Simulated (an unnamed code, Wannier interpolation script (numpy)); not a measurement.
**CdAg: Hall response under strain**

How sensitive is the Hall response of CdAg to the lattice?

Program: the unnamed code. Level of theory: PBE, plane waves, spinors with spin–orbit coupling; Wannier interpolation. Results are calculated unless marked as measured.

## Step 1: The starting structure

Symmetry: Cmmm, No. 65, orthorhombic system. The conventional cell has a = 3.361 Å, b = 4.799 Å, c = 4.693 Å, α = 90.00°, β = 90.00°, γ = 90.00°. Cd has 4 Ag at 2.89 Å and 4 Cd at 2.93 Å nearest. Ag has 4 Cd at 2.89 Å and 4 Ag at 2.93 Å nearest. Farther neighbours are not listed.

As a file:

```cif
data_structure
_symmetry_space_group_name_H-M 'P 1'
_symmetry_Int_Tables_number 1
_cell_length_a 2.9293
_cell_length_b 2.9293
_cell_length_c 4.6934
_cell_angle_alpha 90.000
_cell_angle_beta 90.000
_cell_angle_gamma 109.980
_cell_volume 37.85
loop_
_atom_site_label
_atom_site_type_symbol
_atom_site_fract_x
_atom_site_fract_y
_atom_site_fract_z
_atom_site_occupancy
Cd1 Cd 0.50000 0.50000 0.50000 1
Ag2 Ag 0.00000 0.00000 0.00000 1
```

The cell is taken from the Materials Project. The cell comes from a database of computed structures and need not be a phase that has been made.

## Step 2: The state with spin–orbit coupling, the unnamed code

Without spin–orbit coupling the spin Hall conductivity of a non-magnetic crystal vanishes, so the run uses two-component states. It also sets the energy scale for the windows of the Wannier step. A path through the zone is solved too, as a test for the model.

File input.yaml:

```yaml
crystal:
  lattice:
    - [1.6806216, -2.39927887, 0.0]
    - [1.6806216, 2.39927887, 0.0]
    - [0.0, 0.0, 4.69335226]
  atoms:
    - { symbol: Cd, position: [0.5, 0.5, 0.5] }
    - { symbol: Ag, position: [0.0, 0.0, 0.0] }
kpoints:
  mp_grid: { grid: [8, 8, 5] }
  band_path:
    path:
      - [0.0, 0.0, 0.0]
      - [-0.5, 0.5, 0.0]
      - [-0.3726643698, 0.6273356302, 0.0]
      - [0.3726643698, 0.3726643698, 0.0]
      - [0.0, 0.0, 0.0]
      - [0.0, 0.0, 0.5]
    npoints: 15
scf:
  occupations: { method: fermi_dirac, width: 0.05 }
  n_extra_bands: 15
  max_iter: 120
hamiltonian:
  xc: pbe
magnetization:
  noncollinear: true
  spin_orbit: true
output:
  write_bands: true
  eigenvalues: true
checkpoint:
  write: ck
```

The run is started by

```
dft run input.yaml --threads 4 --pin off --max-ram 9216MiB --backend cpu --events-out ev --progress --plain --runs-dir out
```

Numbers of over 12 decimals in the logs are rounded to 6 here.

The log of the run:

```text
scf.n_extra_bands = 15 over 39 filled bands (N_el = 39.0): the run solves 54 bands
Engine: dft, x86_64-unknown-linux-gnu
Pseudopotentials: kind: paw_fr
Pseudopotential: Cd, paw_fr, valence charge 20, recommended cutoff 420 eV (normal), Cd.paw#standard-fr
Pseudopotential: Ag, paw_fr, valence charge 19, recommended cutoff 420 eV (normal), Ag.paw#standard-fr
Functional definition: PBE
[...]
k-point 0: bands = [... 35 lower, 12.2475, 12.5207, 12.5207, 15.0671, 15.0671, 18.1090, 18.1090, 27.5011, ... 11 higher]
  k-point 1: bands = [... 35 lower, 12.2051, 12.4861, 12.4861, 13.3803, 13.3803, 20.3715, 20.3715, 27.9013, ... 11 higher]
  k-point 2: bands = [... 35 lower, 12.0264, 12.2083, 12.2083, 12.4503, 12.4503, 24.0671, 24.0671, 28.1008, ... 11 higher]
  k-point 62: bands = [... 35 lower, 13.0881, 16.7807, 16.7807, 17.4848, 17.4848, 18.7962, 18.7962, 19.4751, ... 11 higher]
[key lines of the parts left out:]
SCF converged after 8 iterations
Magnetization: |M| = 0.0000 μB,  M = (+0.0000, +0.0000, +0.0000) μB
Free energy (F): -15850.118512 eV
Fermi energy:    16.547121 eV
```

It took 5.2 s on 4 threads of AMD EPYC 9R14 (Zen 4), shared host; peak memory 0.63 GiB.

This step gave:

```yaml
fermi_energy: 16.55 eV
```

The run, held to time reversal, converged; its Fermi energy lies at 16.55 eV on this program's zero.

## Step 3: Wannier functions

Hall sums need up to millions of k-points, far too many to solve directly. Wannier functions carry the Hamiltonian from a coarse mesh to any point. States in the frozen window are kept exactly on the mesh, and the wide outer window gives the s and p orbitals states to project on.

Trial orbitals: Cd 5s, Cd 5p, Cd 4d, Ag 5s, Ag 5p and Ag 4d (36 spinor functions). The windows are counted from the Fermi energy of the run before: outer to 35.0 eV above it, frozen to 3.0 eV.

input.yaml, the sections that differ from step 2:

```yaml
kpoints:
  mp_grid: { grid: [8, 8, 5] }
checkpoint:
  read: ck
output:
  wannier:
    kmesh: [5, 5, 3]
    projections:
      - { species: Cd, l: s, shell: 5 }
      - { species: Cd, l: p, shell: 5 }
      - { species: Cd, l: d, shell: 4 }
      - { species: Ag, l: s, shell: 5 }
      - { species: Ag, l: p, shell: 5 }
      - { species: Ag, l: d, shell: 4 }
    seedname: w
    disentanglement: { window: [6.26, 51.58], frozen_window: [6.26, 19.55] }
# crystal, scf, hamiltonian, magnetization: as in step 2
```

The log of the run:

```text
Cd: the file doesn't list 5p, so it is added from the neutral free atom; the dataset's partial waves leave at most 1.4e-2 of an orbital's norm unspanned inside its sphere
Ag: the file doesn't list 5p, so it is added from the neutral free atom; the dataset's partial waves leave at most 1.1e-2 of an orbital's norm unspanned inside its sphere
[...]
Crystal: 2 atoms, lattice volume = 37.850 Å³
[...]
k-point 0: bands = [... 35 lower, 12.2474, 12.5206, 12.5206, 15.0671, 15.0671, 18.1090, 18.1090, 27.5011, ... 11 higher]
  k-point 1: bands = [... 35 lower, 12.2050, 12.4860, 12.4860, 13.3803, 13.3803, 20.3715, 20.3715, 27.9013, ... 11 higher]
  k-point 2: bands = [... 35 lower, 12.0263, 12.2082, 12.2082, 12.4501, 12.4501, 24.0671, 24.0671, 28.1008, ... 11 higher]
  k-point 62: bands = [... 35 lower, 13.0880, 16.7807, 16.7807, 17.4848, 17.4848, 18.7961, 18.7961, 19.4751, ... 11 higher]
[key lines of the parts left out:]
SCF converged after 3 iterations
Magnetization: |M| = 0.0000 μB,  M = (+0.0000, +0.0000, +0.0000) μB
Free energy (F): -15850.118512 eV
Fermi energy:    16.547105 eV
```

It took 15 s on 4 threads; peak memory 0.83 GiB.

The run wrote the overlaps, projections and energies for the next step.

## Step 4: Sums over the zone

Now the model is summed over the zone. Several meshes show the convergence; the finer ones use the symmetry of the state to skip equivalent points.

A script picks the subspace from the projections, lowers the spread by a short descent, and takes spin and orbital operators from the orthonormalised projections. Pairs of states closer than 0.02 eV are damped in the spin and orbital sums (the key broadening serves the optics alone). Meshes are rounded to multiples of the Wannier mesh, and the results are averaged over the point group, which imposes its zeros and equalities. The tops of the windows are set anew from the energies on the Wannier mesh. 

File berry.in:

```
seed = w
model = projections
fermi_energy = 16.54712
temperature = 300
threads = 4
electrons = 23
meshes = 20 20 12  45 45 27  65 65 39
reduce_mesh = true
outer_window = 6.26 50.10
frozen_window = 6.26 19.55
subspace_iterations = 15
spread_steps = 150
start = atomic
broadening = 0.2
bands_file = bands.tsv
path = 0 0 0  -0.5 0.5 0  -0.37266437 0.62733563 0  0.37266437 0.37266437 0  0 0 0  0 0 0.5
check_window = 1.5
```

The run is started by

```
python berry.py berry.in
```

The log of the run:

```text
Wannier interpolation of Berry-phase quantities

 bands 90, functions 36, k-points 75 (5 5 3), neighbours 8
 states in the outer window: 64 to 72; frozen: 22 to 26
 subspace: Omega_I = 25.7349 A^2 after 15 iterations; least singular value of the projections 1.09e-01; spread descent 28 steps; share on the trial orbitals 0.9914
 total spread 41.7245 A^2
   n      centre (A)                     spread (A^2)
   1    1.6806    0.0000    2.3467     1.7223
   2    1.6806    0.0000    2.3467     1.7223
   3    1.6806    0.0000    2.3467     1.8410
   4    1.6806    0.0000    2.3467     1.8410
   5    1.6806    0.0000    2.3467     1.8918
   6    1.6806    0.0000    2.3467     1.8918
[...]
sums are averaged over 16 operations of the point group (8 with time reversal)
 Fermi level of the model for 23 electrons at 300 K: 16.2445 eV (-303 meV from the typed one)

 bands on the path within 1.5 eV of the Fermi level: miss against the run's own, r.m.s. 68.4 meV, largest 172 meV (294 levels)
 model ready after 8 s

 anomalous Hall conductivity at the Fermi level (S/cm)
   mesh            T = 0: yz          zx          xy    |  T: yz          zx          xy       seconds   points summed
   20   20   12          0.0         0.0         0.0  |         0.0         0.0         0.0       2.3      4800
   45   45   27          0.0         0.0         0.0  |         0.0         0.0         0.0       4.3      9375
   65   65   39          0.0         0.0         0.0  |         0.0         0.0         0.0      11.4     25725
 mesh 20 20 12: spin Hall z:xy x:yz y:zx      43.4      35.8      38.6; orbital    -373.9    -402.1    -105.7; Nernst   0.000   0.000   0.000
 mesh 45 45 27: spin Hall z:xy x:yz y:zx      42.3      39.9      45.6; orbital    -364.1    -394.9     -48.2; Nernst   0.000   0.000   0.000
 mesh 65 65 39: spin Hall z:xy x:yz y:zx      34.1      50.5      64.3; orbital    -377.6    -395.0    -113.2; Nernst   0.000   0.000   0.000
 largest part removed by the averaging on the shifted mesh 20 20 12 (noise of model and mesh): ahc 0, shc 2, ohc 265

 at the Fermi level, T = 300 K: states below 23.002, density of states 0.520 /eV a cell
[...]
plasma energies xx yy zz (eV):    8.506    8.997    8.606
[...]
spin Hall conductivity ((hbar/e) S/cm); rows current, columns field
   x         0.0        0.0        0.0
             0.0        0.0       50.5
             0.0      -54.0        0.0
   y         0.0        0.0      -62.4
             0.0        0.0        0.0
            64.3        0.0        0.0
   z         0.0       34.1        0.0
           -34.2        0.0        0.0
             0.0        0.0        0.0
 orbital (atom-centred) Hall conductivity ((hbar/e) S/cm); rows current, columns field
   x         0.0        0.0        0.0
             0.0        0.0     -395.0
             0.0      284.1        0.0
   y         0.0        0.0      413.3
             0.0        0.0        0.0
          -113.2        0.0        0.0
   z         0.0     -377.6        0.0
           463.1        0.0        0.0
             0.0        0.0        0.0
[...]
done after 26 s
```

Wall time 26 s (4 threads); peak memory 0.42 GiB; 87 s of CPU time.

The model misses the run's bands near the Fermi energy by more than 50 meV r.m.s. or 400 meV, so its sums are not taken as properties.

This step gave:

```
least singular value of the projections            : 0.1089
miss along the path near the Fermi energy, r.m.s.  : 0.06839 eV
miss along the path near the Fermi energy, largest : 0.1716 eV
```

## Step 5: The state with spin–orbit coupling, the unnamed code

The cell is changed (volume strain +0.030, counted from the unstrained cell), and the chain is run anew.

The cell differs from the one that the last finished run ended in (a 2.929 → 2.958 Å, b 2.929 → 2.958 Å, c 4.693 → 4.740 Å).

input.yaml, the sections that differ from step 3:

```yaml
crystal:
  lattice:
    - [1.6972625, -2.42303565, 0.0]
    - [1.6972625, 2.42303565, 0.0]
    - [0.0, 0.0, 4.73982412]
  atoms:
    - { symbol: Cd, position: [0.5, 0.5, 0.5] }
    - { symbol: Ag, position: [0.0, 0.0, 0.0] }
kpoints:
  mp_grid: { grid: [8, 8, 5] }
  band_path:
    path:
      - [0.0, 0.0, 0.0]
      - [-0.5, 0.5, 0.0]
      - [-0.37266437, 0.62733563, 0.0]
      - [0.37266437, 0.37266437, 0.0]
      - [0.0, 0.0, 0.0]
      - [0.0, 0.0, 0.5]
    npoints: 15
output:
  write_bands: true
  eigenvalues: true
checkpoint:
  write: ck
# scf, hamiltonian, magnetization: as in step 3
```

The run is started by

```
dft run input.yaml --threads 4 --pin off --max-ram 9216MiB --backend cpu --events-out ev --progress --plain --runs-dir out
```

The log of the run:

```text
[...]
Crystal: 2 atoms, lattice volume = 38.985 Å³
Basis set: ecut = 420 eV, 767 PW (Γ)
Bands: 54, of which v1, the nominal top of the filled ones, is band 39 counted from 1 (38 counted from 0)
Symmetry: 8 space group operations + 8 with time reversal
[...]
k-points: 63 of 320
Projection manifold: j_resolved (fully-relativistic pseudo-atomic orbitals)
[...]
k-point 0: bands = [... 35 lower, 11.6866, 11.9566, 11.9566, 14.5444, 14.5444, 17.3764, 17.3764, 26.7414, ... 11 higher]
  k-point 1: bands = [... 35 lower, 11.6499, 11.9257, 11.9257, 12.8542, 12.8542, 19.6349, 19.6349, 27.1500, ... 11 higher]
  k-point 2: bands = [... 35 lower, 11.4828, 11.6606, 11.6606, 11.8926, 11.8926, 23.2800, 23.2800, 27.2716, ... 11 higher]
  k-point 62: bands = [... 35 lower, 12.4907, 16.1817, 16.1817, 16.7799, 16.7799, 18.1623, 18.1623, 18.7591, ... 11 higher]
[key lines of the parts left out:]
SCF converged after 9 iterations
Magnetization: |M| = 0.0000 μB,  M = (+0.0000, +0.0000, +0.0000) μB
Free energy (F): -15850.126398 eV
Fermi energy:    15.930739 eV
```

Elapsed: 5.4 s, on 4 threads; peak memory 0.64 GiB.

This step gave:

| Property | Result |
| --- | --- |
| Fermi energy | 15.93 eV |

The run, held to time reversal, converged; its Fermi energy lies at 15.93 eV on this program's zero.

## Step 6: Overlaps and projections

The Wannier step is made anew for this run.

Trial orbitals: Cd 5s, Cd 5p, Cd 4d, Ag 5s, Ag 5p and Ag 4d (36 spinor functions). The windows are counted from the Fermi energy of the run before: outer to 34.4 eV above it, frozen to 3.0 eV.

input.yaml, the sections that differ from step 5:

```yaml
kpoints:
  mp_grid: { grid: [8, 8, 5] }
checkpoint:
  read: ck
output:
  wannier:
    kmesh: [5, 5, 3]
    projections:
      - { species: Cd, l: s, shell: 5 }
      - { species: Cd, l: p, shell: 5 }
      - { species: Cd, l: d, shell: 4 }
      - { species: Ag, l: s, shell: 5 }
      - { species: Ag, l: p, shell: 5 }
      - { species: Ag, l: d, shell: 4 }
    seedname: w
    disentanglement: { window: [5.77, 50.28], frozen_window: [5.77, 18.93] }
# crystal, scf, hamiltonian, magnetization: as in step 5
```

The log of the run:

```text
[...]
Crystal: 2 atoms, lattice volume = 38.985 Å³
Basis set: ecut = 420 eV, 767 PW (Γ)
Bands: 54, of which v1, the nominal top of the filled ones, is band 39 counted from 1 (38 counted from 0)
Symmetry: 8 space group operations + 8 with time reversal
[...]
k-points: 63 of 320
Projection manifold: j_resolved (fully-relativistic pseudo-atomic orbitals)
[...]
k-point 0: bands = [... 35 lower, 11.6867, 11.9566, 11.9566, 14.5443, 14.5443, 17.3764, 17.3764, 26.7414, ... 11 higher]
  k-point 1: bands = [... 35 lower, 11.6499, 11.9257, 11.9257, 12.8542, 12.8542, 19.6349, 19.6349, 27.1499, ... 11 higher]
  k-point 2: bands = [... 35 lower, 11.4829, 11.6606, 11.6606, 11.8927, 11.8927, 23.2801, 23.2801, 27.2716, ... 11 higher]
  k-point 62: bands = [... 35 lower, 12.4907, 16.1817, 16.1817, 16.7799, 16.7799, 18.1623, 18.1623, 18.7591, ... 11 higher]
[key lines of the parts left out:]
SCF converged after 3 iterations
Magnetization: |M| = 0.0000 μB,  M = (+0.0000, +0.0000, +0.0000) μB
Free energy (F): -15850.126398 eV
Fermi energy:    15.930739 eV
```

Elapsed: 15 s, on 4 threads; peak memory 0.82 GiB; 48 s of CPU time.

The run wrote the overlaps, projections and energies for the next step.

## Step 7: Interpolation on dense meshes

The script again builds its own model from the overlaps and sums it.

File berry.in:

```
seed = w
model = projections
fermi_energy = 15.93074
temperature = 300
threads = 4
electrons = 23
meshes = 20 20 12  45 45 27  65 65 39
reduce_mesh = true
outer_window = 5.77 48.88
frozen_window = 5.77 18.93
subspace_iterations = 15
spread_steps = 150
start = atomic
l_leaves_out = 2 5  # p shells of the metals
broadening = 0.1
bands_file = bands.tsv
path = 0 0 0  -0.5 0.5 0  -0.37266437 0.62733563 0  0.37266437 0.37266437 0  0 0 0  0 0 0.5
check_window = 1.5
```

The run is started by

```
python berry.py berry.in
```

The log of the run:

```text
Wannier interpolation of Berry-phase quantities

 bands 90, functions 36, k-points 75 (5 5 3), neighbours 8
 states in the outer window: 64 to 72; frozen: 22 to 26
 subspace: Omega_I = 25.9981 A^2 after 15 iterations; least singular value of the projections 1.13e-01; spread descent 28 steps; share on the trial orbitals 0.9915
 total spread 42.1673 A^2
   n      centre (A)                     spread (A^2)
   1    1.6973    0.0000    2.3699     1.7420
   2    1.6973    0.0000    2.3699     1.7420
   3    1.6973    0.0000    2.3699     1.8608
   4    1.6973    0.0000    2.3699     1.8608
   5    1.6973    0.0000    2.3699     1.9184
   6    1.6973    0.0000    2.3699     1.9184
[...]
sums are averaged over 16 operations of the point group (8 with time reversal)
 Fermi level of the model for 23 electrons at 300 K: 15.6315 eV (-299 meV from the typed one)

 bands on the path within 1.5 eV of the Fermi level: miss against the run's own, r.m.s. 65.6 meV, largest 161 meV (296 levels)
 model ready after 8 s

 anomalous Hall conductivity at the Fermi level (S/cm)
   mesh            T = 0: yz          zx          xy    |  T: yz          zx          xy       seconds   points summed
   20   20   12          0.0         0.0         0.0  |         0.0         0.0         0.0       2.3      4800
   45   45   27          0.0         0.0         0.0  |         0.0         0.0         0.0       4.3      9375
   65   65   39          0.0         0.0         0.0  |         0.0         0.0         0.0      11.7     25725
 mesh 20 20 12: spin Hall z:xy x:yz y:zx      40.0      35.9      39.3; orbital      37.2     -43.5     218.5; Nernst   0.000   0.000   0.000
 mesh 45 45 27: spin Hall z:xy x:yz y:zx      37.4      39.4      45.4; orbital      37.4     -36.5     241.0; Nernst   0.000   0.000   0.000
 mesh 65 65 39: spin Hall z:xy x:yz y:zx      28.3      54.0      71.7; orbital      40.4     -35.4     232.3; Nernst   0.000   0.000   0.000
 largest part removed by the averaging on the shifted mesh 20 20 12 (noise of model and mesh): ahc 0, shc 2, ohc 48

 at the Fermi level, T = 300 K: states below 23.002, density of states 0.539 /eV a cell
[...]
plasma energies xx yy zz (eV):    8.466    9.015    8.531
[...]
spin Hall conductivity ((hbar/e) S/cm); rows current, columns field
   x         0.0        0.0        0.0
             0.0        0.0       54.0
             0.0      -57.8        0.0
   y         0.0        0.0      -69.5
             0.0        0.0        0.0
            71.7        0.0        0.0
   z         0.0       28.3        0.0
           -28.3        0.0        0.0
             0.0        0.0        0.0
 orbital (atom-centred) Hall conductivity ((hbar/e) S/cm); rows current, columns field
   x         0.0        0.0        0.0
             0.0        0.0      -35.4
             0.0     -167.8        0.0
   y         0.0        0.0        8.8
             0.0        0.0        0.0
           232.3        0.0        0.0
   z         0.0       40.4        0.0
             8.9        0.0        0.0
             0.0        0.0        0.0
[...]
done after 26 s
```

It took 27 s on 4 threads; peak memory 0.42 GiB; 88 s of CPU time.

The model misses the run's bands near the Fermi energy by more than 50 meV r.m.s. or 400 meV, so its sums are not taken as properties.

Numbers from this step:

```
least singular value of the projections            : 0.1128
miss along the path near the Fermi energy, r.m.s.  : 0.06558 eV
miss along the path near the Fermi energy, largest : 0.1608 eV
```

## Step 8: SCF on spinors, the unnamed code

The cell is changed (axial strain +0.040, counted from the unstrained cell), and the chain is run anew.

The cell differs from the one that the last finished run ended in (a 2.958 → 2.872 Å, b 2.958 → 2.872 Å, c 4.740 → 4.881 Å).

input.yaml, the sections that differ from step 6:

```yaml
crystal:
  lattice:
    - [1.64798506, -2.3526865, 0.0]
    - [1.64798506, 2.3526865, 0.0]
    - [0.0, 0.0, 4.88108635]
  atoms:
    - { symbol: Cd, position: [0.5, 0.5, 0.5] }
    - { symbol: Ag, position: [0.0, 0.0, 0.0] }
kpoints:
  mp_grid: { grid: [8, 8, 5] }
  band_path:
    path:
      - [0.0, 0.0, 0.0]
      - [-0.5, 0.5, 0.0]
      - [-0.3726643687, 0.6273356313, 0.0]
      - [0.3726643687, 0.3726643687, 0.0]
      - [0.0, 0.0, 0.0]
      - [0.0, 0.0, 0.5]
    npoints: 15
output:
  write_bands: true
  eigenvalues: true
checkpoint:
  write: ck
# scf, hamiltonian, magnetization: as in step 6
```

The run is started by

```
dft run input.yaml --threads 4 --pin off --max-ram 9216MiB --backend cpu --events-out ev --progress --plain --runs-dir out
```

The log of the run:

```text
[...]
Crystal: 2 atoms, lattice volume = 37.850 Å³
Basis set: ecut = 420 eV, 751 PW (Γ)
Bands: 54, of which v1, the nominal top of the filled ones, is band 39 counted from 1 (38 counted from 0)
Symmetry: 8 space group operations + 8 with time reversal
[...]
k-points: 63 of 320
Projection manifold: j_resolved (fully-relativistic pseudo-atomic orbitals)
[...]
k-point 0: bands = [... 35 lower, 12.3195, 12.6033, 12.6033, 14.6600, 14.6600, 17.3417, 17.3417, 28.1704, ... 11 higher]
  k-point 1: bands = [... 35 lower, 12.2813, 12.5823, 12.5823, 13.0756, 13.0756, 19.4872, 19.4872, 28.5058, ... 11 higher]
  k-point 2: bands = [... 35 lower, 12.1248, 12.2872, 12.2872, 12.5598, 12.5598, 22.9513, 22.9513, 26.7657, ... 11 higher]
  k-point 62: bands = [... 35 lower, 13.2520, 16.7307, 16.7307, 17.7805, 17.7805, 18.7241, 18.7241, 19.7655, ... 11 higher]
[key lines of the parts left out:]
SCF converged after 8 iterations
Magnetization: |M| = 0.0000 μB,  M = (+0.0000, +0.0000, +0.0000) μB
Free energy (F): -15850.096331 eV
Fermi energy:    16.322601 eV
```

Run time: 5.3 s. Hardware: 4 threads; peak memory 0.64 GiB.

Read from the output:

```
Fermi energy : 16.32 eV
```

The run, held to time reversal, converged; its Fermi energy lies at 16.32 eV on this program's zero.

(Continued in part 2 of 2.)

[Logs and program files are shortened in this print: banners, set-up blocks, solver, clock and traceback lines can be left out without a mark of their own.]

[Logs are printed without paths, hosts, clocks, repeated set-up lines and the standing remarks that a program may print on its own settings, such as how far it seeks lower states.]

[Hosts, paths, dates, database ids (printed as entryN), source tags and the programs' standing remarks are cut or masked in the printed files.]

[Where a cell is said to come from a database of computed structures, the database is the Materials Project.]

[Lattice constants of own cells that a recipe calls measured were typed without a cited source.]
